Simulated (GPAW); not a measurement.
## A GW chain in GPAW: Li2Se (Fm-3m)

How does a plane-wave GW calculation on Li2Se (Fm-3m) run from the first input to the gap?

Method: PBE and many-body steps on it, plane waves, in GPAW 26.7.0.

Report form: the programs' logs are mostly left out.

## (1) The structure

Symmetry: Fm-3m, No. 225, cubic system. Conventional cell: a = 6.005 Å, b = 6.005 Å, c = 6.005 Å, α = 90.00°, β = 90.00°, γ = 90.00°. Nearest to Li lie 4 Se at 2.60 Å. Se has 8 Li at 2.60 Å nearest. Farther neighbours and most contacts between anions are not listed.

The cell and positions come from the Crystallography Open Database and are kept as given unless a step says otherwise.

## (2) Ground state

This step: GPAW 26.7.0; DFT, PBE, plane waves, PAW.

The ground-state density comes first.

run.py reads:

```python
import json
import numpy as np
from gpaw.mpi import world
from ase import Atoms
from gpaw import GPAW, PW, FermiDirac

atoms = Atoms(['Li', 'Li', 'Se'],
    cell=[[0.0000000000, 3.0025000000, 3.0025000000],
      [3.0025000000, 0.0000000000, 3.0025000000],
      [3.0025000000, 3.0025000000, 0.0000000000]],
    scaled_positions=[[0.2500000000, 0.2500000000, 0.2500000000],
      [0.7500000000, 0.7500000000, 0.7500000000],
      [0.0000000000, 0.0000000000, 0.0000000000]],
    pbc=(True, True, True))
calc = GPAW(mode=PW(600),
    xc='PBE',
    kpts={'size': (8, 8, 8), 'gamma': True},
    occupations=FermiDirac(0.001),
    nbands=-7,
    convergence={'density': 1e-6, 'bands': -3},
    maxiter=100,
    txt='gs.txt')
atoms.calc = calc
res = {'energy': atoms.get_potential_energy()}
kpts = calc.get_ibz_k_points()
res['kpts'] = kpts
res['eigenvalues'] = [calc.get_eigenvalues(kpt=k) for k in range(len(kpts))]
res['n_electrons'] = calc.get_number_of_electrons()
calc.write('gs.gpw')

if world.rank == 0:
    with open('result.json', 'w') as f:
        json.dump(res, f, default=lambda x: x.tolist())
```

Run with:

```
> mpirun -n 4 gpaw python run.py
```

The job ended after 4.7 s (4 MPI ranks of Arm Neoverse V2, shared host; peak memory 0.64 GiB; 18 s of CPU time).

Numbers from this step:

```
total energy               : -11.09 eV
gap                        : 2.974 eV
k of the valence top       : 0, 0, 0
k of the conduction bottom : 0.5, 0.5, 0
least direct gap           : 3.381 eV
```

The gap is indirect, with the least direct gap 0.41 eV higher.

## (3) Empty states on the mesh, 4×4×4 mesh, 181 bands

The sums over transitions need many empty states on a uniform mesh; this step solves for them.

run.py reads:

```python
import json
import numpy as np
from gpaw.mpi import world
from gpaw import GPAW

calc = GPAW('gs.gpw').fixed_density(kpts={'size': (4, 4, 4), 'gamma': True},
    parallel={'domain': 1, 'band': 1},
    txt='nscf.txt')
calc.diagonalize_full_hamiltonian(nbands=181)
calc.write('full.gpw', mode='all')
res = {}
kpts = calc.get_ibz_k_points()
res['kpts'] = kpts
res['eigenvalues'] = [calc.get_eigenvalues(kpt=k) for k in range(len(kpts))]
res['n_electrons'] = calc.get_number_of_electrons()

if world.rank == 0:
    with open('result.json', 'w') as f:
        json.dump(res, f, default=lambda x: x.tolist())
```

Run with:

```
> mpirun -n 4 gpaw python run.py
```

Wall time 13 s (4 MPI ranks); peak memory 1.6 GiB; 51 s of CPU time.

Numbers from this step:

```yaml
gap: 2.974 eV
k_of_the_valence_top: 0, 0, 0
k_of_the_conduction_bottom: 0.5, 0.5, 0
least_direct_gap: 3.381 eV
k_points_computed: 8
lowest_point_of_the_top_converged_band_above_the_valence_top: 118.2975 eV
```

On this mesh the gap is 2.974 eV.

## (4) Screening and self-energy, 4×4×4 mesh, 171 bands, screening to 125 eV

G0W0 replaces the xc potential by the self-energy, built once from these orbitals. Only a window of levels is corrected, while the sums run over the empty bands that the input names.

This step: G0W0 on PBE, plane waves, PAW.

run.py reads:

```python
import json
import numpy as np
from gpaw.mpi import world
from gpaw.response.g0w0 import G0W0

gw = G0W0('full.gpw',
    filename='gw',
    kpts=[0, 5],
    bands=(2, 6),
    ecut=125,
    nbands=171,
    integrate_gamma='WS',
    ppa=True)
gw.calculate()
res = {mode: {k: v for k, v in r.items() if k != 'sigma_eskwn'}
       for mode, r in gw.all_results.items()}

if world.rank == 0:
    with open('result.json', 'w') as f:
        json.dump(res, f, default=lambda x: x.tolist())
```

Run with:

```
> mpirun -n 4 gpaw python run.py
```

The job ended after 35 s (4 MPI ranks; peak memory 1.1 GiB).

Numbers from this step:

```yaml
g0w0_gap_on_the_points_computed: 4.383 eV
least_direct_g0w0_gap_on_the_computed_points: 4.938 eV
z_at_the_valence_top: 0.7930
z_at_the_conduction_bottom: 0.8263
starting_gap_on_the_mesh: 2.974 eV
k_of_the_valence_top: 0, 0, 0
k_of_the_conduction_bottom: 0.5, 0.5, 0
```

The gap on the mesh goes from 2.97 eV to 4.38 eV, a correction of +1.41 eV.

Limits: finite bands, cutoff and mesh; no spin-orbit coupling; coarse k mesh. v1 is the top filled band, c1 the lowest empty one. The levels before and after the correction (eV, zero at the valence-band top of each column):

```
           conduction bottom  valence top
Kohn-Sham               2.97         0.00
     G0W0               4.38         0.00
```

```
                       level  energy (eV)
Kohn-Sham            Γ v2-v1        0.000
Kohn-Sham               Γ c1        3.381
Kohn-Sham               Γ c2        5.624
Kohn-Sham  (0.5 0.5 0) v2-v1       -1.439
Kohn-Sham     (0.5 0.5 0) c1        2.974
Kohn-Sham     (0.5 0.5 0) c2        6.180
     G0W0            Γ v2-v1        0.000
     G0W0               Γ c1        4.938
     G0W0               Γ c2        7.375
     G0W0  (0.5 0.5 0) v2-v1       -1.590
     G0W0     (0.5 0.5 0) c1        4.383
     G0W0     (0.5 0.5 0) c2        7.816
```

## (5) Where the time went

Times are wall times on 4 MPI ranks of Arm Neoverse V2, shared host, good to a factor of about two.

```
                     step   time  share  memory (GiB)
             ground state  4.7 s    9 %          0.64
 empty states on the mesh   13 s   25 %           1.6
screening and self-energy   35 s   66 %           1.1
```

## (6) Results

- PBE gap: 2.97 eV, indirect
- G0W0 gap on the mesh: 4.38 eV
- GW settings: 4×4×4 mesh, 171 bands, screening to 125 eV, Godby-Needs plasmon pole
- known limits: not at the basis limit; no spin-orbit coupling; coarse k mesh

In words: G0W0 moves the gap on the mesh from 2.97 eV to 4.38 eV (+1.41 eV), with Z of 0.79 and 0.83 at the edges. Only 2 of the mesh's irreducible points were corrected, so a valley elsewhere could overtake. The dearest step here is «screening and self-energy». Bands and cutoff are finite, so the gap is not at the basis limit. The miss can reach some tenths of an eV and take either sign; the mesh is an error of its own. These stock PAW sets were not made for GW; the filled d or f shell of Se lies in the frozen core, which bears on start and correction. In the G0W0 run levels were corrected at 2 k points alone, so a gap called «on the mesh» is the least over those, and an edge elsewhere would be missed. The 4×4×4 mesh is coarse for this cell, which bears on the long-range parts of exchange and screening. The many-body steps are scalar-relativistic: spin-orbit coupling is not in them.

[Paths, hosts, dates, memory and timing lines, banners, echoed tables and standing remarks are left out of the program output.]

[Logs are printed without paths, hosts, clocks, repeated set-up lines and the standing remarks that a program may print on its own settings, such as how far it seeks lower states.]

[Runs of the session that timed out or met a known fault of the program may be left out.]

[Hosts, paths, dates, database ids (printed as entryN), source tags and the programs' standing remarks are cut or masked in the printed files.]
